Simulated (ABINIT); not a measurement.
# CsI (Pm-3m): a self-consistent loop beyond G0W0, cycle by cycle, part 2 of 3

Wanted: G0W0 and self-consistent gaps of CsI (Pm-3m), with the cost of the cycles.

ABINIT 10.8.3; LDA and many-body steps on it, plane waves. Known limits of the many-body steps: not at the basis limit; no spin-orbit coupling; coarse k mesh.

So far. Step 5 (evGW0, cycle 1): Against G0W0 in ABINIT (2×2×2 mesh, 71 bands, screening to 106.1 eV, Godby-Needs plasmon pole), the gap moves by +0.397 eV. This first cycle still uses the starting levels; it takes the full correction, at all points of the mesh, and its linearised value is 5.323 eV. Step 6 (evGW0, cycle 2): Against the cycle before, the gap moves by −0.110 eV.

**7. evGW0, cycle 3**

Level of this step: evGW0 on LDA, plane waves, norm-conserving pseudopotentials (ABINIT).

Contents of run.abi:

```
acell 3*1.0 Angstrom
rprim 
  4.566700000000 0.000000000000 0.000000000000
  0.000000000000 4.566700000000 0.000000000000
  0.000000000000 0.000000000000 4.566700000000
ntypat 2
znucl 55 53
natom 2
typat 1 2
xred 
  0.000000000000 0.000000000000 0.000000000000
  0.500000000000 0.500000000000 0.500000000000
pp_dirpath "pseudos"
pseudos "Cs.upf, I.upf"
ecut 31
ngkpt 2 2 2
nshiftk 1
shiftk 0 0 0
kptopt 1
chksymbreak 0
istwfk *1
occopt 1
irdwfk 1
optdriver 4
nband 71
gwcalctyp 10
ecutsigx 31
symsigma 1
nkptgw 4
kptgw 
  0.0000000000 0.0000000000 0.0000000000
  0.5000000000 0.0000000000 0.0000000000
  0.5000000000 0.5000000000 0.0000000000
  0.5000000000 0.5000000000 0.5000000000
bdgw 
  1 14
  1 14
  1 14
  1 14
ecuteps 3.9
irdscr 1
ppmodel 1
irdqps 1
indata_prefix "in"
outdata_prefix "out"
tmpdata_prefix "tmp"
```

Command:

```sh
OMP_NUM_THREADS=1 mpirun -n 4 abinit run.abi > log
```

The log of the run:

```text
.Version 10.8.3 of ABINIT. v10.8.2 released Aug 2026.

 Symmetries : space group Pm -3 m (#221); Bravais cP (primitive cubic)
[... echo of the input left out ...]
== DATASET  1 ==================================================================
-   mpi_nproc: 4, omp_nthreads: 1 (-1 if OMP is not activated)

--- !DatasetInfo
iteration_state: {dtset: 1, }
dimensions: {natom: 2, nkpt: 4, mband: 71, nsppol: 1, nspinor: 1, nspden: 1, mpw: 5400, }
cutoff_energies: {ecut:  31.0, pawecutdg:  -1.0, }
[...]
.  kptgw no:  2; Maximum DeltaE = (   0.269   0.053) for band index:  1
.  kptgw no:  3; Maximum DeltaE = (   0.029   0.423) for band index:  1
.  kptgw no:  4; Maximum DeltaE = (  -0.199  -0.050) for band index:  2

== END DATASET(S) ==============================================================
================================================================================

 -outvars: echo values of variables after computation  --------
           etotal      0.0000000000E+00
            nband          71
             nkpt           4
          spgroup         221
 [... the other variables as echoed above ...]

 Calculation completed.
```

Wall time 34 s (4 MPI ranks of Arm Neoverse N1, shared host); peak memory 0.96 GiB; 2.3 min of CPU time.

Numbers from this step:

```
quasiparticle gap on the mesh                         : 5.612 eV
gap of the density functional on the mesh             : 3.524 eV
k of the valence top                                  : 0.5, 0.5, 0
k of the conduction bottom                            : 0, 0, 0
least direct quasiparticle gap on the computed points : 5.704 eV
```

Against the cycle before, the gap moves by +0.002 eV.

**8. Screening, 2×2×2 mesh, 71 bands, screening to 106.1 eV**

This step: RPA screening on LDA, plane waves, norm-conserving pseudopotentials.

run.abi: that of step 7 with these lines changed.

```diff
@@ -23,22 +23,13 @@
 irdwfk 1
-optdriver 4
+optdriver 3
 nband 71
+ecuteps 3.9
+inclvkb 2
+awtr 1
+symchi 1
 gwcalctyp 10
-ecutsigx 31
-symsigma 1
-nkptgw 4
-kptgw 
-  0.0000000000 0.0000000000 0.0000000000
-  0.5000000000 0.0000000000 0.0000000000
-  0.5000000000 0.5000000000 0.0000000000
-  0.5000000000 0.5000000000 0.5000000000
-bdgw 
-  1 14
-  1 14
-  1 14
-  1 14
-ecuteps 3.9
-irdscr 1
-ppmodel 1
-irdqps 1
+mbpt_sciss 2.092 eV
+nqptdm 1
+qptdm 
+  0 0 0
 indata_prefix "in"
```

The log of the run:

```text
.Version 10.8.3 of ABINIT. v10.8.2 released Aug 2026.

 Symmetries : space group Pm -3 m (#221); Bravais cP (primitive cubic)
[... echo of the input left out ...]
== DATASET  1 ==================================================================
-   mpi_nproc: 4, omp_nthreads: 1 (-1 if OMP is not activated)

--- !DatasetInfo
iteration_state: {dtset: 1, }
dimensions: {natom: 2, nkpt: 4, mband: 71, nsppol: 1, nspinor: 1, nspden: 1, mpw: 5400, }
cutoff_energies: {ecut:  31.0, pawecutdg:  -1.0, }
electrons: {nelect:   1.60000000E+01, charge:   0.00000000E+00, occopt:   1.00000000E+00, tsmear:   1.00000000E-02, }

 SCREENING: Calculation of the susceptibility and dielectric matrices

 Based on a program developped by R.W. Godby, V. Olevano, G. Onida, and L. Reining.
 Incorporated in ABINIT by V. Olevano, G.-M. Rignanese, and M. Torrent.
.Using double precision arithmetic ; gwpc =  8

[... cell and pseudopotentials left out ...]
--------------------------------------------------------------------------------

 ==== K-mesh for the wavefunctions ====
 Number of points in the irreducible wedge :     4
[... list of points left out ...]
 Together with 48 symmetry operations and time-reversal symmetry
 yields     8 points in the full Brillouin Zone.

 ==== Q-mesh for the screening function ====
 Number of points in the irreducible wedge :     4
[... list of points left out ...]
 Together with 48 symmetry operations and time-reversal symmetry
 yields     8 points in the full Brillouin Zone.

 setmesh: FFT mesh size selected  =    30x   30x   30
          total number of points  =        27000

 vcoul_init : cutoff-mode = AUXILIARY_FUNCTION
 q-points for optical limit:   1
     1)      0.000010    0.000020    0.000030

 Dielectric matrix will be calculated only for some
 selected q points provided by the user through the input variables
 nqptdm and qptdm

- screening: taking advantage of time-reversal symmetry
- Maximum band index for partially occupied states nbvw = 8
- Remaining bands to be divided among processors   nbcw = 63
- Number of bands treated by each node ~15

 rdqps: reading QP wavefunctions of the previous step
        looking for file in_QPS
 file not found, 1st iteration initialized with KS eigenelements

 screening : performing a first self-consistency
 update of the energies in W by a scissor operator
 applying a scissor operator of [eV] :   2.092

 Number of electrons calculated from density =   16.0000; Expected =   16.0000
 average of density, n =  0.024895
 r_s =    2.1245
 omega_plasma =   15.2200 [eV]

 calculating chi0 at frequencies [eV] :
  1    0.000000E+00    0.000000E+00
  2    0.000000E+00    1.521996E+01

--------------------------------------------------------------------------------
  q-point number  1        q = ( 0.000000, 0.000000, 0.000000) [r.l.u.]
--------------------------------------------------------------------------------
[... chi0 elements left out ...]
 For q-point:  0.000010 0.000020 0.000030
  dielectric constant =   3.5437
  dielectric constant without local fields =   4.0975

  Average fulfillment of the sum rule on Im[epsilon] for q-point    1 :     85.37  [%]
[... wings left out ...]
== END DATASET(S) ==============================================================
================================================================================

 -outvars: echo values of variables after computation  --------
           etotal      0.0000000000E+00
            nband          71
             nkpt           4
          spgroup         221
 [... the other variables as echoed above ...]

 Calculation completed.
```

Wall time 6.2 s (4 MPI ranks); peak memory 0.6 GiB.

Numbers from this step:

```
ε∞ with local fields, on this mesh, along the program's q direction : 3.544
the same without local fields                                       : 4.098
plasma frequency                                                    : 15.22 eV
plane waves in the screening matrix                                 : 251
```

This screening uses the functional's bands under a rigid shift, the mean opening of the cycle before.

**9. Screening, 2×2×2 mesh, 71 bands, screening to 106.1 eV**

This step: RPA screening on LDA from quasiparticle energies, plane waves, norm-conserving pseudopotentials.

run.abi: that of step 8 with these lines changed.

```diff
@@ -29,7 +29,9 @@
 symchi 1
+irdqps 1
 gwcalctyp 10
-mbpt_sciss 2.092 eV
-nqptdm 1
+nqptdm 3
 qptdm 
-  0 0 0
+  0.5000000000 0.0000000000 0.0000000000
+  0.5000000000 0.5000000000 0.0000000000
+  0.5000000000 0.5000000000 0.5000000000
 indata_prefix "in"
```

Contents of mrgscr.stdin:

```
2
merged
q0_SCR
out_SCR
1
```

Command:

```sh
OMP_NUM_THREADS=1 mpirun -n 4 abinit run.abi > log; mrgscr < mrgscr.stdin
```

The log of the run:

```text
.Version 10.8.3 of ABINIT. v10.8.2 released Aug 2026.

 Symmetries : space group Pm -3 m (#221); Bravais cP (primitive cubic)
[... echo of the input left out ...]
== DATASET  1 ==================================================================
-   mpi_nproc: 4, omp_nthreads: 1 (-1 if OMP is not activated)

--- !DatasetInfo
iteration_state: {dtset: 1, }
dimensions: {natom: 2, nkpt: 4, mband: 71, nsppol: 1, nspinor: 1, nspden: 1, mpw: 5400, }
cutoff_energies: {ecut:  31.0, pawecutdg:  -1.0, }
[...]
q-point number  1        q = ( 0.500000, 0.000000, 0.000000) [r.l.u.]
--------------------------------------------------------------------------------
[... chi0 elements left out ...]
  Average fulfillment of the sum rule on Im[epsilon] for q-point    2 :     99.01  [%]

--------------------------------------------------------------------------------
  q-point number  2        q = ( 0.500000, 0.500000, 0.000000) [r.l.u.]
--------------------------------------------------------------------------------
[... chi0 elements left out ...]
  Average fulfillment of the sum rule on Im[epsilon] for q-point    3 :     93.24  [%]

 [... 1 further q-points ...]
```

Wall time 5.6 s (4 MPI ranks); peak memory 0.19 GiB.

Numbers from this step:

```yaml
plasma_frequency: 15.22 eV
plane_waves_in_the_screening_matrix: 251
```

This screening reads the quasiparticle levels of the cycle before.

**10. evGW, cycle 1**

This step: evGW on LDA, plane waves, norm-conserving pseudopotentials.

run.abi: that of step 9 with these lines changed.

```diff
@@ -23,12 +23,10 @@
 irdwfk 1
-optdriver 3
+optdriver 4
 nband 71
-ecuteps 3.9
-inclvkb 2
-awtr 1
-symchi 1
-irdqps 1
 gwcalctyp 10
-nqptdm 3
-qptdm 
+ecutsigx 31
+symsigma 1
+nkptgw 4
+kptgw 
+  0.0000000000 0.0000000000 0.0000000000
   0.5000000000 0.0000000000 0.0000000000
@@ -36,2 +34,11 @@
   0.5000000000 0.5000000000 0.5000000000
+bdgw 
+  1 14
+  1 14
+  1 14
+  1 14
+ecuteps 3.9
+irdscr 1
+ppmodel 1
+irdqps 1
 indata_prefix "in"
```

Command:

```sh
OMP_NUM_THREADS=1 mpirun -n 4 abinit run.abi > log
```

The log of the run:

```text
.Version 10.8.3 of ABINIT. v10.8.2 released Aug 2026.

 Symmetries : space group Pm -3 m (#221); Bravais cP (primitive cubic)
[... echo of the input left out ...]
== DATASET  1 ==================================================================
-   mpi_nproc: 4, omp_nthreads: 1 (-1 if OMP is not activated)

--- !DatasetInfo
iteration_state: {dtset: 1, }
dimensions: {natom: 2, nkpt: 4, mband: 71, nsppol: 1, nspinor: 1, nspden: 1, mpw: 5400, }
cutoff_energies: {ecut:  31.0, pawecutdg:  -1.0, }
[...]
.  kptgw no:  2; Maximum DeltaE = (  -1.257   0.789) for band index:  2
.  kptgw no:  3; Maximum DeltaE = (  -1.217   2.365) for band index:  2
.  kptgw no:  4; Maximum DeltaE = (  -0.575   0.186) for band index:  2

== END DATASET(S) ==============================================================
================================================================================

 -outvars: echo values of variables after computation  --------
           etotal      0.0000000000E+00
            nband          71
             nkpt           4
          spgroup         221
 [... the other variables as echoed above ...]

 Calculation completed.
```

Run time: 34 s. Hardware: 4 MPI ranks; peak memory 0.96 GiB.

Numbers from this step:

| Property | Result |
| --- | --- |
| quasiparticle gap on the mesh | 6.011 eV |
| gap of the density functional on the mesh | 3.524 eV |
| k of the valence top | 0.5, 0.5, 0 |
| k of the conduction bottom | 0, 0, 0 |
| least direct quasiparticle gap on the computed points | 6.101 eV |

Against G0W0 in ABINIT (2×2×2 mesh, 71 bands, screening to 106.1 eV, Godby-Needs plasmon pole), the gap moves by +0.688 eV.

**11. Screening, 2×2×2 mesh, 71 bands, screening to 106.1 eV**

This step: RPA screening on LDA, plane waves, norm-conserving pseudopotentials.

run.abi: that of step 10 with these lines changed.

```diff
@@ -23,22 +23,13 @@
 irdwfk 1
-optdriver 4
+optdriver 3
 nband 71
+ecuteps 3.9
+inclvkb 2
+awtr 1
+symchi 1
 gwcalctyp 10
-ecutsigx 31
-symsigma 1
-nkptgw 4
-kptgw 
-  0.0000000000 0.0000000000 0.0000000000
-  0.5000000000 0.0000000000 0.0000000000
-  0.5000000000 0.5000000000 0.0000000000
-  0.5000000000 0.5000000000 0.5000000000
-bdgw 
-  1 14
-  1 14
-  1 14
-  1 14
-ecuteps 3.9
-irdscr 1
-ppmodel 1
-irdqps 1
+mbpt_sciss 2.509 eV
+nqptdm 1
+qptdm 
+  0 0 0
 indata_prefix "in"
```

The log of the run:

```text
.Version 10.8.3 of ABINIT. v10.8.2 released Aug 2026.

 Symmetries : space group Pm -3 m (#221); Bravais cP (primitive cubic)
[... echo of the input left out ...]
== DATASET  1 ==================================================================
-   mpi_nproc: 4, omp_nthreads: 1 (-1 if OMP is not activated)

--- !DatasetInfo
iteration_state: {dtset: 1, }
dimensions: {natom: 2, nkpt: 4, mband: 71, nsppol: 1, nspinor: 1, nspden: 1, mpw: 5400, }
cutoff_energies: {ecut:  31.0, pawecutdg:  -1.0, }
[...]
[... chi0 elements left out ...]
 For q-point:  0.000010 0.000020 0.000030
  dielectric constant =   3.4296
  dielectric constant without local fields =   3.9482

  Average fulfillment of the sum rule on Im[epsilon] for q-point    1 :     86.96  [%]
[... wings left out ...]
== END DATASET(S) ==============================================================
================================================================================

 -outvars: echo values of variables after computation  --------
           etotal      0.0000000000E+00
            nband          71
             nkpt           4
          spgroup         221
 [... the other variables as echoed above ...]

 Calculation completed.
```

It took 6.2 s on 4 MPI ranks; peak memory 0.6 GiB; 25 s of CPU time.

This step gave:

```yaml
eps_infinity_with_local_fields_on_this_mesh_along_the_program_s_q_direction: 3.430
the_same_without_local_fields: 3.948
plasma_frequency: 15.22 eV
plane_waves_in_the_screening_matrix: 251
```

This screening uses the functional's bands under a rigid shift, the mean opening of the cycle before.

**12. Screening, 2×2×2 mesh, 71 bands, screening to 106.1 eV**

This step: RPA screening on LDA from quasiparticle energies, plane waves, norm-conserving pseudopotentials.

run.abi: that of step 11 with these lines changed.

```diff
@@ -29,7 +29,9 @@
 symchi 1
+irdqps 1
 gwcalctyp 10
-mbpt_sciss 2.509 eV
-nqptdm 1
+nqptdm 3
 qptdm 
-  0 0 0
+  0.5000000000 0.0000000000 0.0000000000
+  0.5000000000 0.5000000000 0.0000000000
+  0.5000000000 0.5000000000 0.5000000000
 indata_prefix "in"
```

mrgscr.stdin is that of step 9.

Command:

```sh
OMP_NUM_THREADS=1 mpirun -n 4 abinit run.abi > log; mrgscr < mrgscr.stdin
```

The log of the run:

```text
.Version 10.8.3 of ABINIT. v10.8.2 released Aug 2026.

 Symmetries : space group Pm -3 m (#221); Bravais cP (primitive cubic)
[... echo of the input left out ...]
== DATASET  1 ==================================================================
-   mpi_nproc: 4, omp_nthreads: 1 (-1 if OMP is not activated)

--- !DatasetInfo
iteration_state: {dtset: 1, }
dimensions: {natom: 2, nkpt: 4, mband: 71, nsppol: 1, nspinor: 1, nspden: 1, mpw: 5400, }
cutoff_energies: {ecut:  31.0, pawecutdg:  -1.0, }
[...]
q-point number  1        q = ( 0.500000, 0.000000, 0.000000) [r.l.u.]
--------------------------------------------------------------------------------
[... chi0 elements left out ...]
  Average fulfillment of the sum rule on Im[epsilon] for q-point    2 :    101.05  [%]

--------------------------------------------------------------------------------
  q-point number  2        q = ( 0.500000, 0.500000, 0.000000) [r.l.u.]
--------------------------------------------------------------------------------
[... chi0 elements left out ...]
  Average fulfillment of the sum rule on Im[epsilon] for q-point    3 :     94.97  [%]

 [... 1 further q-points ...]
```

The job ended after 5.6 s (4 MPI ranks; peak memory 0.19 GiB; 22 s of CPU time).

Numbers from this step:

```yaml
plasma_frequency: 15.22 eV
plane_waves_in_the_screening_matrix: 251
```

This screening reads the quasiparticle levels of the cycle before.

**13. evGW, cycle 2**

This step: evGW on LDA, plane waves, norm-conserving pseudopotentials.

run.abi: that of step 12 with these lines changed.

```diff
@@ -23,12 +23,10 @@
 irdwfk 1
-optdriver 3
+optdriver 4
 nband 71
-ecuteps 3.9
-inclvkb 2
-awtr 1
-symchi 1
-irdqps 1
 gwcalctyp 10
-nqptdm 3
-qptdm 
+ecutsigx 31
+symsigma 1
+nkptgw 4
+kptgw 
+  0.0000000000 0.0000000000 0.0000000000
   0.5000000000 0.0000000000 0.0000000000
@@ -36,2 +34,11 @@
   0.5000000000 0.5000000000 0.5000000000
+bdgw 
+  1 14
+  1 14
+  1 14
+  1 14
+ecuteps 3.9
+irdscr 1
+ppmodel 1
+irdqps 1
 indata_prefix "in"
```

Command:

```sh
OMP_NUM_THREADS=1 mpirun -n 4 abinit run.abi > log
```

The log of the run:

```text
.Version 10.8.3 of ABINIT. v10.8.2 released Aug 2026.

 Symmetries : space group Pm -3 m (#221); Bravais cP (primitive cubic)
[... echo of the input left out ...]
== DATASET  1 ==================================================================
-   mpi_nproc: 4, omp_nthreads: 1 (-1 if OMP is not activated)

--- !DatasetInfo
iteration_state: {dtset: 1, }
dimensions: {natom: 2, nkpt: 4, mband: 71, nsppol: 1, nspinor: 1, nspden: 1, mpw: 5400, }
cutoff_energies: {ecut:  31.0, pawecutdg:  -1.0, }
[...]
.  kptgw no:  2; Maximum DeltaE = (   0.450   1.175) for band index:  2
.  kptgw no:  3; Maximum DeltaE = (   0.004   0.362) for band index:  2
.  kptgw no:  4; Maximum DeltaE = (  -0.478   0.587) for band index:  2

== END DATASET(S) ==============================================================
================================================================================

 -outvars: echo values of variables after computation  --------
           etotal      0.0000000000E+00
            nband          71
             nkpt           4
          spgroup         221
 [... the other variables as echoed above ...]

 Calculation completed.
```

The job ended after 34 s (4 MPI ranks; peak memory 0.96 GiB).

Numbers from this step:

| Item | Value |
| --- | --- |
| quasiparticle gap on the mesh | 6.07 eV |
| gap of the density functional on the mesh | 3.524 eV |
| k of the valence top | 0.5, 0.5, 0 |
| k of the conduction bottom | 0, 0, 0 |
| least direct quasiparticle gap on the computed points | 6.16 eV |

Against the cycle before, the gap moves by +0.059 eV.

**14. Screening, 2×2×2 mesh, 71 bands, screening to 106.1 eV**

This step: RPA screening on LDA, plane waves, norm-conserving pseudopotentials.

run.abi: that of step 13 with these lines changed.

```diff
@@ -23,22 +23,13 @@
 irdwfk 1
-optdriver 4
+optdriver 3
 nband 71
+ecuteps 3.9
+inclvkb 2
+awtr 1
+symchi 1
 gwcalctyp 10
-ecutsigx 31
-symsigma 1
-nkptgw 4
-kptgw 
-  0.0000000000 0.0000000000 0.0000000000
-  0.5000000000 0.0000000000 0.0000000000
-  0.5000000000 0.5000000000 0.0000000000
-  0.5000000000 0.5000000000 0.5000000000
-bdgw 
-  1 14
-  1 14
-  1 14
-  1 14
-ecuteps 3.9
-irdscr 1
-ppmodel 1
-irdqps 1
+mbpt_sciss 2.568 eV
+nqptdm 1
+qptdm 
+  0 0 0
 indata_prefix "in"
```

The log of the run:

```text
.Version 10.8.3 of ABINIT. v10.8.2 released Aug 2026.

 Symmetries : space group Pm -3 m (#221); Bravais cP (primitive cubic)
[... echo of the input left out ...]
== DATASET  1 ==================================================================
-   mpi_nproc: 4, omp_nthreads: 1 (-1 if OMP is not activated)

--- !DatasetInfo
iteration_state: {dtset: 1, }
dimensions: {natom: 2, nkpt: 4, mband: 71, nsppol: 1, nspinor: 1, nspden: 1, mpw: 5400, }
cutoff_energies: {ecut:  31.0, pawecutdg:  -1.0, }
[...]
[... chi0 elements left out ...]
 For q-point:  0.000010 0.000020 0.000030
  dielectric constant =   3.4144
  dielectric constant without local fields =   3.9283

  Average fulfillment of the sum rule on Im[epsilon] for q-point    1 :     87.19  [%]
[... wings left out ...]
== END DATASET(S) ==============================================================
================================================================================

 -outvars: echo values of variables after computation  --------
           etotal      0.0000000000E+00
            nband          71
             nkpt           4
          spgroup         221
 [... the other variables as echoed above ...]

 Calculation completed.
```

The job ended after 6.3 s (4 MPI ranks; peak memory 0.6 GiB).

This step gave:

```
ε∞ with local fields, on this mesh, along the program's q direction : 3.414
the same without local fields                                       : 3.928
plasma frequency                                                    : 15.22 eV
plane waves in the screening matrix                                 : 251
```

This screening uses the functional's bands under a rigid shift, the mean opening of the cycle before.

(Continued in part 3 of 3.)

[Paths, hosts, dates, memory and timing lines, banners, echoed tables and standing remarks are left out of the program output.]

[Logs are printed without paths, hosts, clocks, repeated set-up lines and the standing remarks that a program may print on its own settings, such as how far it seeks lower states.]

[Runs of the session that timed out or met a known fault of the program may be left out.]

[Hosts, paths, dates, database ids (printed as entryN), source tags and the programs' standing remarks are cut or masked in the printed files.]

[G0W0 gaps are taken among the corrected bands and points alone; a level outside them can change the order at an edge.]

[Where the unnamed code stands beside ABINIT at settings called matched, ABINIT's density can come from a denser mesh and the files from another edition; pairs whose starting gaps differed by over 0.03 eV were left out, so agreement reads better than it is.]
